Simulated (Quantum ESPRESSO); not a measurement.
# AlP (F-43m): functionals and potentials for phonons, part 4 of 4

Wanted: the same phonon run on AlP (F-43m) at several levels.

Quantum ESPRESSO 7.5; DFT LDA, scalar-relativistic, plane waves, PseudoDojo norm-conserving pseudopotentials.

So far, highest optical zone-centre mode (no LO-TO term) (cm⁻¹): step 6 (modes with the sum rule) 441; step 11 (PBE PseudoDojo norm-conserving, cell volume +4.5 %, cutoff 44 Ry) 428.

The database entry behind the starting cell differs from later determinations by our own check (0.1 to 0.3 % short, probably kX units), so it need not match the best structure at ambient conditions.

## 15. Ground state, PBEsol, PseudoDojo NC

Level of this step: DFT PBEsol, scalar-relativistic, plane waves, PseudoDojo norm-conserving pseudopotentials (Quantum ESPRESSO).

scf.in reads:

```
&CONTROL
  calculation = 'scf'
  prefix      = 'x'
  outdir      = './tmp'
  pseudo_dir  = './pseudo'
  tprnfor     = .true.
  tstress     = .true.
/
&SYSTEM
  ibrav       = 0
  nat         = 2
  ntyp        = 2
  ecutwfc     = 44.0
  occupations = 'fixed'
  nbnd        = 6
/
&ELECTRONS
  conv_thr         = 1.0d-12
  mixing_beta      = 0.7
  electron_maxstep = 100
/
ATOMIC_SPECIES
 Al     26.9815  Al.upf
 P      30.9738  P.upf
CELL_PARAMETERS angstrom
     0.000000000    2.734463170    2.734463170
     2.734463170    0.000000000    2.734463170
     2.734463170    2.734463170    0.000000000
ATOMIC_POSITIONS crystal
 Al     0.000000000   0.000000000   0.000000000
 P      0.250000000   0.250000000   0.250000000
K_POINTS automatic
 8 8 8 0 0 0
```

Command:

```sh
OMP_NUM_THREADS=1 mpirun -n 4 pw.x -nk 4 -in scf.in > scf.out
```

The log of the run:

```text
[banners, grids, parts of the stress and lines that vanish by symmetry left out]
[banner, memory and clock lines left out]
Program PWSCF v.7.5

[...]
kinetic-energy cutoff     =      44.0000  Ry
     charge density cutoff     =     176.0000  Ry
     scf convergence threshold =      1.0E-12
[...]
Exchange-correlation= PBESOL
                           (   1   4  10   8   0   0   0)
[...]
24 Sym. Ops. (no inversion) found
[...]
number of k points=    29
[...]
End of self-consistent calculation
[...]
highest occupied, lowest unoccupied level (ev):     4.9304    6.3752
!    total energy              =     -18.56672957 Ry
[...]
convergence has been achieved in  12 iterations
[...]
atom    1 type  1   force =     0.00000000    0.00000000   -0.00000000
     atom    2 type  2   force =     0.00000000   -0.00000000   -0.00000000
     Total force =     0.000000     Total SCF correction =     0.000000
[...]
total   stress  (Ry/bohr**3)                   (kbar)     P=        0.02
[...]
XML data file, charge density, pseudopotentials, collected wavefunctions
```

Elapsed: 11 s, on 4 MPI ranks of Intel Xeon at 2.50GHz (Skylake/Cascade Lake), shared host.

This step gave:

```yaml
pressure: 0.002 GPa
```

## 16. Zone-centre response, PBEsol, PseudoDojo NC

It starts from a fresh copy of the ground state of step 15.

ph.in reads:

```
phonons
&INPUTPH
  prefix = 'x'
  outdir = './tmp'
  fildyn = 'g.dyn'
  tr2_ph = 1.0d-18
  epsil  = .true.
/
0.000000000000 0.000000000000 0.000000000000
```

Command:

```sh
OMP_NUM_THREADS=1 mpirun -n 4 ph.x -nk 4 -in ph.in > ph.out
```

The log of the run:

```text
[banners, grids, parts of the stress and lines that vanish by symmetry left out]
[banner, memory and clock lines left out]
Program PHONON v.7.5

[...]
Exchange-correlation= PBESOL
                           (   1   4  10   8   0   0   0)
[...]
kinetic-energy cut-off    =      44.0000  Ry
     charge density cut-off    =     176.0000  Ry
     convergence threshold     =      1.0E-18
[...]
Exchange-correlation= PBESOL
                           (   1   4  10   8   0   0   0)
[...]
q = (   0.0000000   0.0000000   0.0000000 )
     25 Sym.Ops. (with q -> -q+G )
     G cutoff =  238.0810  (  10969 G-vectors)     FFT grid: ( 32, 32, 32)
     number of k points=    29
[...]
Mode symmetry, T_d (-43m)  point group:
[...]
Dielectric constant
[...]
End of electric fields calculation
          Dielectric constant in cartesian axis
          (       8.544733567      -0.000000000       0.000000000 )
[...]
Ey  (        0.00000        2.20287       -0.00000 )
      Ez  (       -0.00000       -0.00000        2.20287 )
           atom    2  P     Mean Z*:       -2.25268
      Ex  (       -2.25268       -0.00000       -0.00000 )
      Ey  (       -0.00000       -2.25268        0.00000 )
      Ez  (        0.00000        0.00000       -2.25268 )
          Effective charges Sum: Mean:       -0.04981
[...]
Effective charges (d Force / dE) in cartesian axis with asr applied:
           atom    1  Al    Mean Z*:        2.22778
[...]
atom    2  P     Mean Z*:       -2.22778
[...]
q = (    0.000000000   0.000000000   0.000000000 )
[...]
freq (    1) =      -0.216445 [THz] =      -7.219837 [cm-1]
     freq (    2) =      -0.216445 [THz] =      -7.219837 [cm-1]
     freq (    3) =      -0.216445 [THz] =      -7.219837 [cm-1]
     freq (    4) =      13.078344 [THz] =     436.246587 [cm-1]
     freq (    5) =      13.078344 [THz] =     436.246587 [cm-1]
     freq (    6) =      13.078344 [THz] =     436.246587 [cm-1]
[...]
Mode symmetry, T_d (-43m)  point group:
     freq (   1-   3) =         -7.2  [cm-1]   --> T_2  G_15 P_4   I+R
     freq (   4-   6) =        436.2  [cm-1]   --> T_2  G_15 P_4   I+R
```

It took 52 s on 4 MPI ranks.

Read from the output:

```
miss of the charge sum rule                                       : 0.04981 e
largest acoustic frequency at the zone centre before the sum rule : -7.22 cm⁻¹
highest optical zone-centre mode (no LO-TO term)                  : 436.2 cm⁻¹
lowest optical zone-centre mode                                   : 436.2 cm⁻¹
mean high-frequency dielectric constant                           : 8.545
largest Born charge in size (third of the trace)                  : 2.253 e
```

Born charge (rows field, columns displacement), before the sum rule (e), principal values of the symmetric part by kind of site:

| atom | atoms with these values | low | middle | high | mean |
| --- | --- | --- | --- | --- | --- |
| Al1 | 1 | 2.20 | 2.20 | 2.20 | 2.20 |
| P2 | 1 | -2.25 | -2.25 | -2.25 | -2.25 |

In full for P2:

```
-2.25  0.00  0.00
 0.00 -2.25  0.00
 0.00  0.00 -2.25
```

The acoustic modes at Γ come out as far as 7.2 cm⁻¹ from zero, where they should vanish, a small numerical error; the Born charges miss their sum rule by 0.050 e, which is fair.

## 17. Modes with the sum rule, PBEsol, PseudoDojo NC

dynmat.in reads:

```
&INPUT
  fildyn = 'g.dyn'
  asr    = 'simple'
  fileig = 'dynmat.eig'
  lperm  = .true.
/
```

Command:

```sh
dynmat.x -in dynmat.in > dynmat.out
```

The log of the run:

```text
[banners, grids, parts of the stress and lines that vanish by symmetry left out]
[banner, memory and clock lines left out]
Program DYNMAT v.7.5

     Reading Dynamical Matrix from file g.dyn
     ...Force constants read
     ...epsilon and Z* read
     A direction for q was not specified:TO-LO splitting will be absent

     Polarizability (A^3 units)
     multiply by 0.284502 for Clausius-Mossotti correction
        24.551627   -0.000000   -0.000000
        -0.000000   24.551627   -0.000000
[...]
IR activities are in (D/A)^2/amu units

# mode   [cm-1]    [THz]      IR
    1     -0.00   -0.0000    0.0000
    2     -0.00   -0.0000    0.0000
    3     -0.00   -0.0000    0.0000
    4    436.30   13.0799    7.9404
    5    436.30   13.0799    7.9404
    6    436.30   13.0799    7.9404

Electronic dielectric permittivity tensor (relative, adimensional)
[...]
... with zone-center polar mode contributions
[...]
0.000000   10.720353    0.000000
         0.000000    0.000000   10.720353
```

Wall time 1.1 s (1 thread).

This step gave:

| Quantity | Value |
| --- | --- |
| highest optical zone-centre mode (no LO-TO term) | 436.3 cm⁻¹ |
| lowest optical zone-centre mode | 436.3 cm⁻¹ |
| mean static dielectric constant | 10.72 |

Unit eigenvectors of the mass-weighted matrix after the sum rule; no LO-TO term. Modes at Γ, with each element's share of the kinetic energy:

| mode | frequency (cm⁻¹) | symmetry | Al % | P % |
| --- | --- | --- | --- | --- |
| 1 | 0.0 | acoustic | 47 | 53 |
| 2 | 0.0 | acoustic | 47 | 53 |
| 3 | 0.0 | acoustic | 47 | 53 |
| 4 | 436.3 | T2 | 53 | 47 |
| 5 | 436.3 | T2 | 53 | 47 |
| 6 | 436.3 | T2 | 53 | 47 |

With PBEsol and PseudoDojo NC the highest optical mode lies at 436 cm⁻¹, -1.1 % from the first level, in a cell 2.4 % larger.

## 18. A frozen mode, PBEsol, PseudoDojo NC

The atoms are moved along one mode, by 0.015 Å at most in any Cartesian component, and the restoring forces give its frequency without the response code: a check of the response kernel of this functional.

frozen.in reads:

```
&CONTROL
  calculation = 'scf'
  prefix      = 'x'
  outdir      = './tmp'
  pseudo_dir  = './pseudo'
  tprnfor     = .true.
/
&SYSTEM
  ibrav       = 0
  nat         = 2
  ntyp        = 2
  ecutwfc     = 44.0
  occupations = 'fixed'
  nbnd        = 6
/
&ELECTRONS
  conv_thr         = 1.0d-11
  mixing_beta      = 0.7
  electron_maxstep = 100
/
ATOMIC_SPECIES
 Al     26.9815  Al.upf
 P      30.9738  P.upf
CELL_PARAMETERS angstrom
     0.000000000    2.734463170    2.734463170
     2.734463170    0.000000000    2.734463170
     2.734463170    2.734463170    0.000000000
ATOMIC_POSITIONS crystal
 Al     0.002742769  -0.002742769   0.002742769
 P      0.247610959   0.252389041   0.247610959
K_POINTS automatic
 8 8 8 0 0 0
```

Command:

```sh
OMP_NUM_THREADS=1 mpirun -n 4 pw.x -nk 4 -in frozen.in > frozen.out
```

The log of the run:

```text
[banners, grids, parts of the stress and lines that vanish by symmetry left out]
[banner, memory and clock lines left out]
Program PWSCF v.7.5

[...]
kinetic-energy cutoff     =      44.0000  Ry
     charge density cutoff     =     176.0000  Ry
     scf convergence threshold =      1.0E-11
[...]
Exchange-correlation= PBESOL
                           (   1   4  10   8   0   0   0)
[...]
4 Sym. Ops. (no inversion) found
[...]
number of k points=    95
[...]
c_bands:  1 eigenvalues not converged
     c_bands:  1 eigenvalues not converged
[...]
End of self-consistent calculation
[...]
highest occupied, lowest unoccupied level (ev):     5.0059    6.3723
!    total energy              =     -18.56643747 Ry
[...]
convergence has been achieved in  11 iterations
[...]
atom    1 type  1   force =    -0.00000000   -0.01101158    0.00000000
     atom    2 type  2   force =     0.00000000    0.01101158   -0.00000000
     Total force =     0.015573     Total SCF correction =     0.000000

     XML data file, charge density, pseudopotentials, collected wavefunctions
```

The job ended after 17 s (4 MPI ranks; 48 s of CPU time).

This step gave:

| Item | Value |
| --- | --- |
| gap on the k-mesh | 1.366 eV |
| frequency from the forces | 436.2 cm⁻¹ |
| frequency from linear response | 436.3 cm⁻¹ |

The forces give 436.2 cm⁻¹ against 436.3 cm⁻¹ from linear response after the sum rule.

## 19. The LO-TO splitting (0 0 1)

dynmat.in reads:

```
&INPUT
  fildyn = 'g.dyn'
  asr    = 'simple'
  fileig = 'dynmat.eig'
  q(1)   = 0.0
  q(2)   = 0.0
  q(3)   = 1.0
/
```

Command:

```sh
dynmat.x -in dynmat.in > dynmat.out
```

The log of the run:

```text
[banner, memory and clock lines left out]
Program DYNMAT v.7.5

     Reading Dynamical Matrix from file g.dyn
     ...Force constants read
     ...epsilon and Z* read

     Polarizability (A^3 units)
     multiply by 0.284502 for Clausius-Mossotti correction
        24.551627   -0.000000   -0.000000
        -0.000000   24.551627   -0.000000
         0.000000   -0.000000   24.551627

     IR activities are in (D/A)^2/amu units

# mode   [cm-1]    [THz]      IR
    1      0.00    0.0000    0.0000
    2      0.00    0.0000    0.0000
    3      0.00    0.0000    0.0000
    4    436.30   13.0799    7.9404
    5    436.30   13.0799    7.9404
    6    488.70   14.6508    7.9404
```

Wall time 0.98 s (1 thread).

Numbers from this step:

```
highest mode moved by the LO-TO term : 488.7 cm⁻¹
```

Zone-centre frequencies as printed; negative means imaginary. Modes:

| mode | frequency (cm⁻¹) |
| --- | --- |
| 1 | 0 |
| 2 | 0 |
| 3 | 0 |
| 4 | 436.3 |
| 5 | 436.3 |
| 6 | 488.7 |

The field moves one mode, from 436 to 489 cm⁻¹; the others stay.

## 20. All levels side by side

Simple sum rule. Levels:

| functional | potentials | ecutwfc (Ry) | k mesh | volume (Å³/atom) | pressure (GPa) | gap (eV) | optical mode 1 (cm⁻¹) | optical mode 2 (cm⁻¹) | optical mode 3 (cm⁻¹) | mean ε∞ | CPU time (s) |
| --- | --- | --- | --- | --- | --- | --- | --- | --- | --- | --- | --- |
| LDA | PseudoDojo norm-conserving | 48 | 8x8x8 | 19.98 | 0 | 1.42 | 441 | 441 | 441 | 8.56 | 158.9 |
| PBE | PseudoDojo norm-conserving | 44 | 8x8x8 | 20.87 | 0.01 | 1.625 | 428.4 | 428.4 | 428.4 | 8.331 | 155.9 |
| PBEsol | PseudoDojo norm-conserving | 44 | 8x8x8 | 20.45 | 0 | 1.445 | 436.3 | 436.3 | 436.3 | 8.545 | 177.4 |

## 21. What came out

```yaml
space_group_after_relaxation: F-43m
volume_per_atom: 20.0 Å³
gap_on_the_k_mesh: 1.42 eV
highest_optical_zone_centre_mode_no_lo_to_term: 441.0 cm⁻¹
highest_mode_moved_by_the_lo_to_term_probably_not_converged_in_the_k_mesh: 493.6 cm⁻¹
mean_high_frequency_dielectric_constant_probably_not_converged_in_the_k_mesh: 8.56
largest_born_charge_in_size_third_of_the_trace_probably_not_converged_in_the_k_mesh: 2.25 e
mean_static_dielectric_constant_probably_not_converged_in_the_k_mesh: 10.7
imaginary_optical_modes_at_the_zone_centre_first_level_no_q_mesh_in_this_session: none
highest_listed_optical_mode_lda_with_pseudodojo_nc: 441.0 cm⁻¹
highest_listed_optical_mode_pbe_with_pseudodojo_nc: 428.4 cm⁻¹
highest_listed_optical_mode_pbesol_with_pseudodojo_nc: 436.3 cm⁻¹
```

**Reading.** Counted from their means, the levels span 4.4 % in volume and 2.9 % in the highest listed mode. Levels with a larger cell give a softer mode. At the LDA level the optical modes of AlP (F-43m) at the zone centre (no LO-TO term) lie at 441 cm⁻¹. Along the directions run, the highest mode that the macroscopic field moves lies at 494 cm⁻¹. Lattice motion raises the mean dielectric constant from 8.560 to 10.72. The Born charges miss their sum rule by 0.051 e, a sign that the k mesh or the cutoff is short for the field response. ε∞, the Born charges and what follows from them are probably not converged in the k mesh. The Lyddane-Sachs-Teller relation holds: (ωLO/ωTO)² is 1.25 and ε₀/ε∞ is 1.25. These are harmonic frequencies at zero temperature: anharmonic shifts and linewidths and thermal expansion are left out.

[Host names and launcher messages were left out of these logs when they were recorded.]

[Logs are printed without paths, hosts, clocks, repeated set-up lines and the standing remarks that a program may print on its own settings, such as how far it seeks lower states.]

[Hosts, paths, dates, database ids (printed as entryN), source tags and the programs' standing remarks are cut or masked in the printed files.]
